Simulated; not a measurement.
# Mn2Sb: parallel and opposed starts

Wanted: the moments of Mn2Sb and the energy of each order that was tried.

Method: LDA; plane-wave spin-polarised DFT, collinear, default PAW files, self-consistent single point.

Report form: the programs' logs are mostly left out.

In doubt: warnings of the run leave room for a lower electronic state (steps 2, 4, 5, 6), so energies may not be the lowest and differences between runs may mislead; couplings from runs with rigid moments are approximate, which bears on exchange couplings and what follows from them.

## (1) The starting structure

It takes space group P4/nmm (No. 129, tetragonal). The conventional cell has a = 4.078 Å, b = 4.078 Å, c = 6.557 Å, α = 90.00°, β = 90.00°, γ = 90.00°. Nearest to Mn lie 4 Sb at 2.74 Å and 8 Mn at 2.79 to 2.88 Å. Nearest to Mn lie 4 Mn at 2.79 Å and 5 Sb at 2.83 to 2.88 Å. Nearest to Sb lie 9 Mn at 2.74 to 2.88 Å. Farther neighbours are not listed.

## (2) Run 1 (ferro ++++)

A self-consistent run from these starting moments shows which magnetic state they lead to.

All moments start parallel, the simplest order.

The input, input.yaml:

```yaml
crystal:
  lattice:
    - [4.078, 0.0, 0.0]
    - [0.0, 4.078, 0.0]
    - [0.0, 0.0, 6.557]
  atoms:
    - { symbol: Mn, position: [0.0, 0.0, 0.0], spin: 3.5 }
    - { symbol: Mn, position: [0.5, 0.5, 0.0], spin: 3.5 }
    - { symbol: Mn, position: [0.5, 0.0, 0.2897], spin: 3.5 }
    - { symbol: Mn, position: [0.0, 0.5, 0.7103], spin: 3.5 }
    - { symbol: Sb, position: [0.5, 0.0, 0.7207] }
    - { symbol: Sb, position: [0.0, 0.5, 0.2793] }
magnetization:
  spin_polarized: true
kpoints:
  mp_grid: { grid: [12, 12, 8] }
hamiltonian:
  xc: lda
scf:
  occupations: { method: fermi_dirac, width: 0.1 }
checkpoint:
  write: ground.run
  compress: false
  write_wavefunctions: false
  write_every: 100000
```

The run is started by

```
$ dft run input.yaml --threads 4 --pin off --max-ram 8192MiB --backend cpu --events-out ev --progress --plain --runs-dir out
```

Wall time 57 s (4 threads of Arm Neoverse V1, shared host); peak memory 1.4 GiB.

Site moment by atom:

```
atom  site moment (μB)
 Mn1              2.43
 Mn2              2.43
 Mn3              3.45
 Mn4              3.45
 Sb5             -0.08
 Sb6             -0.08
```

The run ends ferromagnetic, with moments up to 3.45 μB.

## (3) Order 2, typed as antiferro ++−−

Now an order with opposed moments, at the same cutoff and smearing.

input.yaml, the sections that differ from step 2:

```yaml
crystal:
  lattice:
    - [4.078, 0.0, 0.0]
    - [0.0, 4.078, 0.0]
    - [0.0, 0.0, 6.557]
  atoms:
    - { symbol: Mn, position: [0.0, 0.0, 0.0], spin: 3.5 }
    - { symbol: Mn, position: [0.5, 0.5, 0.0], spin: 3.5 }
    - { symbol: Mn, position: [0.5, 0.0, 0.2897], spin: -3.5 }
    - { symbol: Mn, position: [0.0, 0.5, 0.7103], spin: -3.5 }
    - { symbol: Sb, position: [0.5, 0.0, 0.7207] }
    - { symbol: Sb, position: [0.0, 0.5, 0.2793] }
output:
  write_density: true
  write_potential: true
  elf: true
  volumetric_format: npy
# magnetization, kpoints, hamiltonian, scf, checkpoint: as in step 2
```

It took 62 s on 4 threads; peak memory 1.4 GiB; 4 min of CPU time.

Site moment by atom:

```
atom  site moment (μB)
 Mn1              2.41
 Mn2              2.41
 Mn3             -3.59
 Mn4             -3.59
 Sb5             -0.02
 Sb6             -0.02
```

The run ends ferrimagnetic, with moments up to 3.59 μB, 57.1 meV an atom below the first run in free energy.

Spin density in the ac plane at fractional y = 0.000, with atoms of Mn and Sb within 0.2 Å of it.

Ten even steps from '0' (-6.4 e/Å³) to '9' (4.3 e/Å³), each cell a mean:
```
87666555556668
66665555556666
66665555555666
66655555555566
65555555555555
55555555555555
55555555555555
55555555555555
55555555555555
55555555555555
55555555555555
55555555555555
55555555555555
55555544555555
55555421355555
55555410255555
55555533455555
66555555555566
66655555555666
66665555556666
87666555556667
98666555556678
```
Columns run along a (4.1 Å), rows up along c (6.6 Å). Atoms in or near the plane, at fractional coordinates: Mn at (0.00, 0.00), Mn at (0.50, 0.29), Sb at (0.50, 0.72).

Valence density in the ac plane at fractional y = 0.000, with atoms of Mn and Sb within 0.2 Å of it. It is the smooth field of the valence electrons, not physical close to the nuclei.

Ten steps, logarithmic in the rise over the least value, from '0' (0 e/Å³) to '9' (25 e/Å³), each cell a mean:
```
98421000011268
65311111111246
32111222211122
11112344321111
00113577642110
00113689852100
00113589752100
00012466532100
00001233321000
00001122110000
00000111110000
00000111100000
00001133210000
00001366531000
00013689852000
00013699852100
00012578741100
11111355421111
22111112111112
54211111111134
87421000001258
98521000001379
```
Columns run along a (4.1 Å), rows up along c (6.6 Å). Atoms in or near the plane, at fractional coordinates: Mn at (0.00, 0.00), Mn at (0.50, 0.29), Sb at (0.50, 0.72).

ELF in the ac plane at fractional y = 0.000, with atoms of Mn and Sb within 0.2 Å of it. It is the smooth field of the valence electrons, not physical close to the nuclei.

Ten even steps from '0' (0.00) to '9' (0.89), each cell a mean:
```
97412333331258
65213444442135
22134433344212
12344322334421
23443200024542
23543100013443
23443100024442
12454210134532
11355433445521
01246655565410
00124555553210
00112222222110
00111123211110
11111356531111
11112589851111
22213699852122
22322478642232
22332245422322
21233211123321
43223321233224
87312322222257
98421232221269
```
Columns run along a (4.1 Å), rows up along c (6.6 Å). Atoms in or near the plane, at fractional coordinates: Mn at (0.00, 0.00), Mn at (0.50, 0.29), Sb at (0.50, 0.72).

## (4) Order 3, typed as antiferro q=(0,0,1/2) +−−++−+−

Wavevectors q are in fractions of the reciprocal vectors of the first cell as typed.

This order needs a doubled cell of 12 atoms.

input.yaml, the sections that differ from step 3:

```yaml
crystal:
  lattice:
    - [4.078, 0.0, 0.0]
    - [0.0, 4.078, 0.0]
    - [0.0, 0.0, 13.114]
  atoms:
    - { symbol: Mn, position: [0.0, 0.0, 0.0], spin: 3.5 }
    - { symbol: Mn, position: [0.0, 0.0, 0.5], spin: -3.5 }
    - { symbol: Mn, position: [0.5, 0.5, 0.0], spin: -3.5 }
    - { symbol: Mn, position: [0.5, 0.5, 0.5], spin: 3.5 }
    - { symbol: Mn, position: [0.5, 0.0, 0.14485], spin: 3.5 }
    - { symbol: Mn, position: [0.5, 0.0, 0.64485], spin: -3.5 }
    - { symbol: Mn, position: [0.0, 0.5, 0.35515], spin: 3.5 }
    - { symbol: Mn, position: [0.0, 0.5, 0.85515], spin: -3.5 }
    - { symbol: Sb, position: [0.5, 0.0, 0.36035] }
    - { symbol: Sb, position: [0.5, 0.0, 0.86035] }
    - { symbol: Sb, position: [0.0, 0.5, 0.13965] }
    - { symbol: Sb, position: [0.0, 0.5, 0.63965] }
kpoints:
  mp_grid: { grid: [12, 12, 4] }
# magnetization, hamiltonian, scf, checkpoint: as in step 3
# output: removed
```

Wall time 3 min (4 threads); peak memory 4.6 GiB; 12 min of CPU time.

Site moment by atom:

```
atom  site moment (μB)
 Mn1              2.49
 Mn2             -2.49
 Mn3             -2.49
 Mn4              2.49
 Mn5              3.45
 Mn6             -3.45
 Mn7              3.45
 Mn8             -3.45
 Sb9             -0.03
Sb10              0.03
Sb11             -0.03
Sb12              0.03
```

The run ends antiferromagnetic, with moments up to 3.45 μB, 12.1 meV an atom below the first run in free energy.

## (5) Order 4, typed as antiferro q=(0,0,1/2) +−+−−++−

The cell is doubled to 12 atoms to hold this order.

input.yaml, the sections that differ from step 4:

```yaml
crystal:
  lattice:
    - [4.078, 0.0, 0.0]
    - [0.0, 4.078, 0.0]
    - [0.0, 0.0, 13.114]
  atoms:
    - { symbol: Mn, position: [0.0, 0.0, 0.0], spin: 3.5 }
    - { symbol: Mn, position: [0.0, 0.0, 0.5], spin: -3.5 }
    - { symbol: Mn, position: [0.5, 0.5, 0.0], spin: 3.5 }
    - { symbol: Mn, position: [0.5, 0.5, 0.5], spin: -3.5 }
    - { symbol: Mn, position: [0.5, 0.0, 0.14485], spin: -3.5 }
    - { symbol: Mn, position: [0.5, 0.0, 0.64485], spin: 3.5 }
    - { symbol: Mn, position: [0.0, 0.5, 0.35515], spin: 3.5 }
    - { symbol: Mn, position: [0.0, 0.5, 0.85515], spin: -3.5 }
    - { symbol: Sb, position: [0.5, 0.0, 0.36035] }
    - { symbol: Sb, position: [0.5, 0.0, 0.86035] }
    - { symbol: Sb, position: [0.0, 0.5, 0.13965] }
    - { symbol: Sb, position: [0.0, 0.5, 0.63965] }
# magnetization, kpoints, hamiltonian, scf, checkpoint: as in step 4
```

The job ended after 2.1 min (4 threads; peak memory 3 GiB; 8.1 min of CPU time).

The run ends antiferromagnetic, with moments up to 3.55 μB, 44.7 meV an atom below the first run in free energy.

## (6) Start 5: antiferro q=(0,1/2,0) +−+−+−−+

The cell is doubled to 12 atoms to hold this order.

This run holds the same structure in another cell (b 4.078 → 8.156 Å, c 13.114 → 6.557 Å).

input.yaml, the sections that differ from step 5:

```yaml
crystal:
  lattice:
    - [4.078, 0.0, 0.0]
    - [0.0, 8.156, 0.0]
    - [0.0, 0.0, 6.557]
  atoms:
    - { symbol: Mn, position: [0.0, 0.0, 0.0], spin: 3.5 }
    - { symbol: Mn, position: [0.0, 0.5, 0.0], spin: -3.5 }
    - { symbol: Mn, position: [0.5, 0.25, 0.0], spin: 3.5 }
    - { symbol: Mn, position: [0.5, 0.75, 0.0], spin: -3.5 }
    - { symbol: Mn, position: [0.5, 0.0, 0.2897], spin: 3.5 }
    - { symbol: Mn, position: [0.5, 0.5, 0.2897], spin: -3.5 }
    - { symbol: Mn, position: [0.0, 0.25, 0.7103], spin: -3.5 }
    - { symbol: Mn, position: [0.0, 0.75, 0.7103], spin: 3.5 }
    - { symbol: Sb, position: [0.5, 0.0, 0.7207] }
    - { symbol: Sb, position: [0.5, 0.5, 0.7207] }
    - { symbol: Sb, position: [0.0, 0.25, 0.2793] }
    - { symbol: Sb, position: [0.0, 0.75, 0.2793] }
kpoints:
  mp_grid: { grid: [12, 6, 8] }
# magnetization, hamiltonian, scf, checkpoint: as in step 5
```

Wall time 5.8 min (4 threads); peak memory 5.2 GiB; 23 min of CPU time.

The run ends antiferromagnetic, with moments up to 3.50 μB, 10.9 meV an atom below the first run in free energy.

## (7) Energies of the orders

Lowest of the starts tried; no proof of the ground state. Ranking, by row:

```
                   typed order        final state  order kept  energy over the lowest (meV an atom)  energy (meV a magnetic atom)  largest moment (μB)  net moment (μB a cell)  atoms
                antiferro ++--      ferrimagnetic         yes                                     0                             0                3.587                  -2.583      6
antiferro q=(0,0,1/2) +-+--++-  antiferromagnetic         yes                                 12.32                         18.48                3.554                       0     12
antiferro q=(0,0,1/2) +--++-+-  antiferromagnetic         yes                                    45                          67.5                3.452                       0     12
antiferro q=(0,1/2,0) +-+-+--+  antiferromagnetic         yes                                  46.2                         69.29                3.499                       0     12
                    ferro ++++      ferromagnetic         yes                                 57.05                         85.58                3.454                   11.91      6
```

## (8) Against a Heisenberg model

Couplings from a run on the lowest state (rigid moments), the nearest shells, then any above a tenth of the largest J:

```
 pair  distance (Å)  mean J (meV)  range within the shell (meV)
Mn–Mn          2.79         -11.4                             0
Mn–Mn          2.88         -14.9                             0
Mn–Mn          3.99          1.68                             0
Mn–Mn          4.08          1.20                           6.5
Mn–Mn          4.77         -3.60                             0
Mn–Mn          4.94         -1.69                             0
Mn–Mn          5.08         -4.06                             0
Mn–Mn          5.77         0.452                           6.4
Mn–Mn          6.56         -1.43                           4.8
```

With E = −Σ J e·e over ordered pairs, summed pair by pair out to 8.65 Å, the orders cost (meV a magnetic atom):

```
                   typed order  self-consistent  from the couplings
                antiferro ++--              0.0                 0.0
antiferro q=(0,0,1/2) +-+--++-             18.5                19.7
antiferro q=(0,0,1/2) +--++-+-             67.5                -7.7
antiferro q=(0,1/2,0) +-+-+--+             69.3                42.8
                    ferro ++++             85.6               133.3
```

## (9) What came out

```yaml
lowest_state_found: ferrimagnetic (typed antiferro ++−−)
largest_site_moment_in_that_state: 3.59 μB
net_moment_a_cell_in_that_state: -2.58 μB
next_state: antiferromagnetic, 18.5 meV a magnetic atom higher
```

What this shows: Of the runs that finished, the ferrimagnetic state from the start «antiferro ++−−» lies lowest, with moments up to 3.59 μB, 18 meV a magnetic atom below the next, an antiferromagnetic state. A coupling run on the lowest state with moments reads a negative rotation (-230 meV a cell at q = (0.00, 0.29, 0.00) of its cell, a point of a coarse mesh), so another order, collinear or not, may lie lower; for orders in the ranking the self-consistent energies outweigh this reading. The couplings rank the orders otherwise than the self-consistent runs; why was not tested. These are free energies at a smearing of 0.1 eV; extrapolated to zero width the step to the next state is 24.3 meV a magnetic atom.

Caveats: Only free energies at a smearing of 0.1 eV are compared; with states at the Fermi level the differences shift at zero width. Only 5 distinct collinear end states were compared; further patterns, canted and longer-period orders are not in the ranking. The cell is a database entry; whether it is the phase that this substance takes at low temperature was not checked, so the results belong to this structure alone.

[Logs and program files are shortened in this print: banners, set-up blocks, solver, clock and traceback lines can be left out without a mark of their own.]

[Logs are printed without paths, hosts, clocks, repeated set-up lines and the standing remarks that a program may print on its own settings, such as how far it seeks lower states.]

[Hosts, paths, dates, database ids (printed as entryN), source tags and the programs' standing remarks are cut or masked in the printed files.]

[Where a cell is said to come from a database of computed structures, the database is the Materials Project.]
